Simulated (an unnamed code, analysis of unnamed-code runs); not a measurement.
# The self-interstitial Mg_i (4-fold void) in MgB2C2 (Pnnm) at charge −1, part 2 of 3

Aim: the structure, spin and electronic states of Mg_i (4-fold void) in MgB2C2 (Pnnm) with charge −1. The model is a cell of 60 host atoms with 1 Mg put in.

unnamed code; plane-wave PAW DFT, PBEsol; relaxation and single points of a defect supercell at fixed charge in a uniform background.

So far: Set-up; Relaxation, PBEsol.

## Step 3: Single point on the relaxed structure

Level of this step: plane-wave PAW DFT, PBEsol; single point of a charged defect supercell on the structure relaxed with PBEsol; PAW set soft_1 (unnamed code).

This run also reports how far each state near the gap is spread, and the spin density at the nuclei.

qm1_M1.point/input.yaml reads:

```yaml
crystal:
  checkpoint: "../qm1_M1.relax_smeared.run"
  host: checkpoint
total_charge: -1
basis:
  ecutwfc: 420
  xc_grid: 2
hamiltonian:
  xc: pbesol
  pseudopotentials: { kind: paw, paw: { folder: soft_1 }, xc_functional: pbe }
kpoints:
  mp_grid: { grid: [1, 1, 1] }
magnetization:
  spin_polarized: true
  initial_magnetization: 1
  spin_locking: { lock_magnetization: hard }
scf:
  occupations: { method: fermi_dirac, width: 0.01 }
  max_iter: 60
output:
  forces: true
  eigenvalues: true
  charged_corrections:
    epsilon: [10.49, 6.47, 9.36]
    static_epsilon: [15.97, 10.3, 13.23]
    defect_position: [0.25, 0.75, 0.196341]
  eigenstates: { localisation: true }
  populations: true
  efg: {}
  band_densities: [{ bands: [v1, v1] }, { bands: [c1, c1] }]
  write_density: true
  write_potential: true
  volumetric_format: npy
  elf: true
checkpoint:
  read: "../qm1_M1.relax_smeared.run"
  write: "../qm1_M1.point.run"
  compress: false
  write_wavefunctions: false
  write_every: 100000
```

Launch:

```sh
> dft run input.yaml --threads 4 --pin off --max-ram 7536MiB --backend cpu --events-out ev --progress --plain --runs-dir out
```

Numbers of over 12 decimals in the logs are rounded to 6 here.

The program printed:

```text
[...]
crystal.checkpoint: the structure is that of <dir>, a `relax` run, at its step 7: its result, under pbesol at a charge of -1 e; 61 atoms read, 0 with a starting moment; crystal.structure_sha256 for this input is
[...]
Crystal: 61 atoms, lattice volume = 549.435 Å³
Basis set: ecut = 420 eV, 10723 PW (Γ), exchange–correlation on 120×120×120 points (8 copies of the dense FFT grid, shifted against one another)
Bands: 211, of which v1, the nominal top of the filled ones, is band 150 counted from 1 (149 counted from 0)
Symmetry: 1 space group operations
[...]
k-points: 1
[...]
Stability of the state it starts from, as read at its close in the collinear treatment: not read negative (Ritz values of 1 − χ₀K, real part plus size of imaginary part, from 0.88 to 1.4, by its mixing steps under no symmetry); [...]
Starting moments: Σ|m| = 1 μB on 61 of 61 sites; this step starts from the density that it was given
[...]
SCF iter   1: F=—  HF=-34439.024514 eV  |F-HF|=—  |Δ(HF+E_count)|=         —  Δρ=1.87e-7 (↑1.87e-7 ↓1.81e-7)  dr2=9.55e-10  dr2_m=1.42e-11  M=1.000 μB ∫|m|=1.174 μB  β_m=0.30  ethr=1.01e-12  ⟨swp⟩=5.0  Hψ=1008  notcnv=0
[...]
SCF iter   2: F=-34439.024514 eV  HF=-34439.024514 eV  |F-HF|=1.24e-10  |Δ(HF+E_count)|=  1.38e-10  Δρ=1.08e-7 (↑1.08e-7 ↓1.05e-7)  dr2=2.73e-10  dr2_m=9.82e-12  M=1.000 μB ∫|m|=1.174 μB  ethr=1.00e-12  ⟨swp⟩=6.0  Hψ=1520  notcnv=0
SCF 1 converged in 2 iterations: F = -34439.024514 eV  dr2 = 2.73e-10
[...]
SCF converged after 2 iterations
[...]
Magnetization: 1.0000 μB (150.0000 up, 149.0000 down)
Absolute magnetization: 1.1754 μB (∫|ρ↑−ρ↓|, with the PAW one-centre terms)
[...]
Per-site moments (μB) at R_I (Å): [(0.00357126, 0.959474), (0.00357117, 0.959473), (0.000960632, 0.931745), [... 58 left out ...]
Free energy (F): -34439.024514 eV
[...]
Internal energy: -34439.024430 eV  (E = F + TS)
E sigma→0 (E₀):  -34439.024472 eV
Entropy (-TS):   -0.000084 eV (-0.001 meV/atom)
Fermi energy:    9.545657 (↑ 9.769532, ↓ 9.545516) eV
[...]
--- Forces (eV/Å), atoms counted from 1 ---
  atom   1  Mg    -0.00078738    -0.00017579    -0.00095237
  atom   2  Mg     0.00090370     0.00066338    -0.00117661
  [... 2 atoms left out ...]
  atom   5  B      0.00037107     0.00076046    -0.00191633
  [... 3 atoms left out ...]
  atom   9  B      0.00145711    -0.00215420     0.00225449
  [... 1 atom left out ...]
  atom  11  B     -0.00119519     0.00231856     0.00225034
  [... 2 atoms left out ...]
  atom  14  C     -0.00179910    -0.00023768    -0.00191894
  [... 1 atom left out ...]
  atom  16  C      0.00074493    -0.00096631    -0.00150512
  [... 12 atoms left out ...]
  atom  29  B      0.00167950     0.00090078    -0.00090767
  [... 1 atom left out ...]
  atom  31  B     -0.00137041    -0.00072108    -0.00080350
  [... 5 atoms left out ...]
  atom  37  C     -0.00151349     0.00097543     0.00045083
  [... 1 atom left out ...]
  atom  39  C      0.00181481    -0.00003565     0.00032805
  [... 21 atoms left out ...]
  atom  61  Mg     0.00025461     0.00081557    -0.00068148
  max |Σ_I F_I| component: 2.78e-6 eV/Å
--- PAW observables at the nuclei: V_zz in 10²¹ V/m², potentials from the cell's mean, atoms counted from 1 ---
  [... 8 lines on atoms farther from the defect left out ...]
  atom   5  B  V_zz =    +2.573381   η = 0.1854   by run symmetry: allowed
            electrostatic potential = -325.184882 V   contact ρ = 482.192065 e/Å³   contact ρ_s (e/Å³): all electrons +0.018956, valence +0.060875
  [... 6 lines on atoms farther from the defect left out ...]
  atom   9  B  V_zz =    +2.103786   η = 0.4250   by run symmetry: allowed
[...]
atom  11  B  V_zz =    +2.103596   η = 0.4250   by run symmetry: allowed
[...]
atom  14  C  V_zz =    +2.836659   η = 0.0546   by run symmetry: allowed
[...]
atom  16  C  V_zz =    +2.836405   η = 0.0547   by run symmetry: allowed
[...]
atom  29  B  V_zz =    +2.096504   η = 0.4266   by run symmetry: allowed
[...]
atom  31  B  V_zz =    +2.096290   η = 0.4267   by run symmetry: allowed
[...]
atom  37  C  V_zz =    +3.058512   η = 0.3100   by run symmetry: allowed
[...]
atom  39  C  V_zz =    +3.058940   η = 0.3097   by run symmetry: allowed
[...]
atom  61  Mg V_zz =    +2.953632   η = 0.6893   by run symmetry: allowed
[...]
F Makov-Payne    = n/a  (the rows are of the electrons' constant alone; dft place-levels tells what screens the charge)
[...]
--- Band table (eV) ---
[...]
--- Löwdin populations: 61 sites ---
  site symbol       q [e]    m [muB]
     0     Mg      8.3243     0.0037
     1     Mg      8.3243     0.0037
  [... 2 atoms left out ...]
     4      B      3.2913     0.1119
  [... 3 atoms left out ...]
     8      B      3.3705     0.0330
  [... 1 atom left out ...]
    10      B      3.3705     0.0331
  [... 2 atoms left out ...]
    13      C      4.6756    -0.0039
  [... 1 atom left out ...]
    15      C      4.6756    -0.0039
  [... 12 atoms left out ...]
    28      B      3.3713     0.0315
  [... 1 atom left out ...]
    30      B      3.3714     0.0315
  [... 5 atoms left out ...]
    36      C      4.6149    -0.0066
  [... 1 atom left out ...]
    38      C      4.6149    -0.0066
  [... 21 atoms left out ...]
    60     Mg      8.3381     0.0170
  spilling = 0.005494 (of n_electrons = 299.000000)
--- Band densities, each state counted as filled ---
  window                                       electrons  max residual (eV)  cut levels
  bands: [v1, v1]                    1.000000 + 1.000000             1.9e-6           0
  bands: [c1, c1]                    1.000000 + 1.000000             3.2e-6           0
```

Wall time 10 s (4 threads of Arm Neoverse V1, shared host); peak memory 0.9 GiB; 38 s of CPU time.

From eigenstates.tsv, first k-point; energies on the run's zero. The participation number counts the atoms that a state is spread over, of 61; bands count from 0.

```
spin  band  energy (eV)  occupation  participation  largest share on  share
down   143        7.262        1.00           33.4               C54   0.05
down   144        7.416        1.00           46.9               C58   0.04
down   145        7.896        1.00           46.2               C35   0.03
down   146        7.968        1.00           46.0               C60   0.03
down   147        8.505        1.00           44.4               C58   0.03
down   148        9.469        1.00           34.8               B45   0.04
down   149        9.622        0.00           32.4                B6   0.07
down   150       10.167        0.00           42.5               B50   0.05
down   151       10.579        0.00           43.9              Mg61   0.06
down   152       10.858        0.00           30.1                B9   0.06
down   153       11.004        0.00           31.8                B5   0.07
  up   144        7.408        1.00           46.4               C58   0.04
  up   145        7.885        1.00           46.2               C35   0.03
  up   146        7.957        1.00           46.0               C60   0.03
  up   147        8.498        1.00           44.4               C58   0.03
  up   148        9.416        1.00           34.9               B45   0.04
  up   149        9.432        1.00           32.2                B6   0.07
  up   150       10.105        0.00           41.6               B50   0.05
  up   151       10.541        0.00           44.0              Mg61   0.06
  up   152       10.813        0.00           30.0                B9   0.06
  up   153       10.873        0.00           31.4                B5   0.07
  up   154       11.016        0.00           33.6               B10   0.06
```

Under PBEsol at the zone centre alone, the highest filled state is spin down, spread over 35 of 61 atoms, and the lowest empty one, 0.15 eV above it, is spin down, spread over 32 of 61 atoms.

Valence electrons by atom (Löwdin), nearest atoms first, with the excess over far atoms of the same element, which can also hold differences between inequivalent host sites (the log counts sites from 0):

```
atom  distance from the centre (Å)  electrons  excess
Mg61                          0.24      8.338   0.010
 B29                          2.12      3.371   0.161
 B31                          2.12      3.371   0.161
 C14                          2.13      4.676   0.038
 C16                          2.14      4.676   0.038
  B9                          2.43      3.370   0.160
 B11                          2.43      3.370   0.160
 C37                          2.48      4.615  -0.023
```

The atoms' spheres hold 0.26 of the 1 μB, none over 0.03 μB.

Contact couplings A = (2/3) μ0 ge μB gN μN ρs / (2S h), for each element's most abundant magnetic isotope:

```
atom  isotope  distance from the centre (Å)  contact spin density (e/Å³)  A (MHz)
Mg61     25Mg                          0.24                        0.476    -19.3
  B6      11B                          3.52                       0.0285      6.0
  B8      11B                          3.52                       0.0285      6.0
 C14      13C                          2.13                      -0.0293     -4.9
 C16      13C                          2.14                      -0.0293     -4.9
 C38      13C                          4.32                      -0.0249     -4.2
 C40      13C                          4.31                      -0.0249     -4.2
 C18      13C                          4.47                      -0.0248     -4.1
 C20      13C                          4.46                      -0.0248     -4.1
 C17      13C                          2.73                      -0.0246     -4.1
```

Spin density in the ab plane at fractional z = 0.196, through the centre, with atoms of Mg and B and C within 0.45 Å of it.

Ten even steps from '0' (-0.40 × 1e-2 e/Å³) to '9' (4.26 × 1e-2 e/Å³), each cell a mean:
```
011233210001011111375211
000112111111001123344210
000001101111101235862100
001100000112101235895100
001110000012100134565200
000111111101100234443100
210011111100001355432100
221000001110001378642101
121100000000000169842100
111111111000001234532110
011011232110012475111110
000001355211111355210000
001111157421001123210000
101223433310000011111111
101235784100000000001111
101134676200111111100122
101123454200111111110013
101223332100100111111002
001244332101220011111110
101466432101221001111111
001388642100121100001111
001246532110111111110000
012552221110111111221100
112474100000000001343111
```
Columns run along a (8.5 Å), rows up along b (8.5 Å). Atoms in or near the plane, at fractional coordinates: Mg at (0.01, 0.49), Mg at (0.49, 0.01), B at (0.32, 0.42), B at (0.80, 0.91), B at (0.18, 0.08), B at (0.70, 0.59), C at (0.99, 0.22), C at (0.51, 0.73), C at (0.51, 0.28), C at (0.99, 0.77), Mg at (0.25, 0.75).

ELF in the ab plane at fractional z = 0.196, through the centre, with atoms of Mg and B and C within 0.45 Å of it. It is the smooth field of the valence electrons, not physical close to the nuclei.

Values, 13 rows by 16 columns, each cell a mean:
```
0.33 0.27 0.33 0.43 0.36 0.18 0.08 0.16 0.25 0.10 0.34 0.60 0.41 0.34 0.51 0.44
0.66 0.45 0.12 0.10 0.10 0.11 0.24 0.40 0.29 0.11 0.20 0.48 0.32 0.37 0.79 0.74
0.49 0.65 0.17 0.28 0.22 0.16 0.59 0.71 0.67 0.53 0.21 0.17 0.30 0.56 0.81 0.52
0.64 0.70 0.29 0.21 0.28 0.18 0.53 0.60 0.37 0.76 0.63 0.32 0.18 0.19 0.49 0.65
0.50 0.40 0.17 0.08 0.11 0.08 0.34 0.65 0.69 0.83 0.62 0.29 0.46 0.25 0.13 0.32
0.17 0.09 0.12 0.25 0.37 0.32 0.26 0.35 0.48 0.57 0.42 0.27 0.57 0.47 0.10 0.18
0.26 0.19 0.20 0.52 0.55 0.42 0.42 0.34 0.22 0.23 0.34 0.45 0.49 0.33 0.11 0.25
0.20 0.15 0.15 0.54 0.43 0.17 0.61 0.70 0.58 0.36 0.15 0.13 0.13 0.11 0.13 0.14
0.49 0.23 0.11 0.26 0.40 0.48 0.82 0.74 0.61 0.68 0.34 0.06 0.05 0.22 0.51 0.63
0.57 0.63 0.35 0.14 0.14 0.31 0.62 0.63 0.42 0.70 0.53 0.12 0.06 0.38 0.71 0.56
0.58 0.83 0.62 0.39 0.27 0.13 0.22 0.51 0.67 0.65 0.38 0.10 0.04 0.24 0.63 0.61
0.72 0.75 0.33 0.30 0.55 0.27 0.07 0.17 0.18 0.19 0.12 0.10 0.10 0.12 0.32 0.59
0.35 0.46 0.38 0.45 0.59 0.35 0.13 0.29 0.26 0.09 0.22 0.38 0.43 0.33 0.22 0.21
```
Columns run along a (8.5 Å), rows up along b (8.5 Å). Atoms in or near the plane, at fractional coordinates: Mg at (0.01, 0.49), Mg at (0.49, 0.01), B at (0.32, 0.42), B at (0.80, 0.91), B at (0.18, 0.08), B at (0.70, 0.59), C at (0.99, 0.22), C at (0.51, 0.73), C at (0.51, 0.28), C at (0.99, 0.77), Mg at (0.25, 0.75).

Electrostatic potential energy in the ab plane at fractional z = 0.196, through the centre, with atoms of Mg and B and C within 0.45 Å of it. With pseudopotentials it is smooth inside the atoms' cores, unlike the true potential.

Ten even steps from '_' (-48 eV) to '@' (12 eV), each cell a mean:
```
@@@@@@@@@@%%@@@@@@%%**::__::##%%%%##==++##@@@@@@
@@@@@@@@@@@@@@@@@@@@%%##++**%%@@@@##--::==%%@@@@
@@@@@@%%%%%%@@@@@@@@@@@@%%%%%%@@@@%%==::--##%%%%
##%%@@%%##**##%%@@@@@@%%@@@@@@@@@@@@%%++++##**++
::**%%%%==__..**%%@@##****%%@@@@@@@@@@@@%%%%++..
__==%%%%==____..##%%**::..++@@@@@@@@@@@@@@@@**..
==++%%%%**..____**%%##::__::##@@@@@@@@@@@@@@@@**
%%%%@@@@%%**====##%%%%**--==######%%@@@@@@@@@@@@
@@@@@@@@@@%%%%%%%%@@@@@@%%##%%++--==##@@@@@@@@@@
##%%@@@@@@@@@@@@@@@@@@@@@@@@%%++::::++%%@@%%%%##
::**%%@@@@@@@@@@@@@@@@@@@@@@@@%%==--==%%@@%%**::
__..**%%@@%%####%%@@@@@@%%@@@@@@%%####%%@@%%++__
____==%%@@%%++--++%%@@@@@@%%@@@@@@@@@@@@@@@@##::
::::++%%@@%%++::::**%%@@@@@@@@@@@@@@@@@@@@@@%%**
%%####%%@@@@##==--++%%%%@@@@@@@@@@@@@@@@@@@@@@%%
@@@@@@@@@@@@@@%%**####++++%%@@@@@@@@@@@@@@@@@@@@
%%@@@@@@@@@@@@@@@@@@##::..==%%@@@@@@@@@@@@@@##**
--##@@@@@@@@@@@@@@@@%%==__::##@@@@@@@@@@@@%%==..
__++%%@@@@@@@@@@@@@@@@##++==##@@@@@@@@@@@@@@++__
--++%%%%%%@@@@@@@@@@@@@@%%%%%%@@@@@@@@@@@@@@%%++
##%%##====##@@@@@@%%%%%%%%@@@@@@@@@@@@@@@@@@@@%%
@@@@##--::==##@@@@##++==**%%@@@@@@@@@@@@@@@@@@@@
@@@@%%++----**%%%%##..__..**%%@@@@@@@@@@@@@@@@@@
@@@@@@%%**++##@@@@##::____::%%@@@@%%%%%%@@@@@@%%
```
Columns run along a (8.5 Å; values clipped at the 3rd and 97th percentile), rows up along b (8.5 Å). Atoms in or near the plane, at fractional coordinates: Mg at (0.01, 0.49), Mg at (0.49, 0.01), B at (0.32, 0.42), B at (0.80, 0.91), B at (0.18, 0.08), B at (0.70, 0.59), C at (0.99, 0.22), C at (0.51, 0.73), C at (0.51, 0.28), C at (0.99, 0.77), Mg at (0.25, 0.75).

(Part 2 of 3 ends here.)

[Logs are printed without paths, hosts, clocks, repeated set-up lines and the standing remarks that a program may print on its own settings, such as how far it seeks lower states.]

[Hosts, paths, dates, database ids (printed as entryN), source tags and the programs' standing remarks are cut or masked in the printed files.]

[A defect's name tells the site on which it was built; relaxed atoms can leave that site.]

[For some hosts the program warned that the k-mesh of the response run may be too coarse for force constants and the static dielectric constant; such warnings are not shown here.]
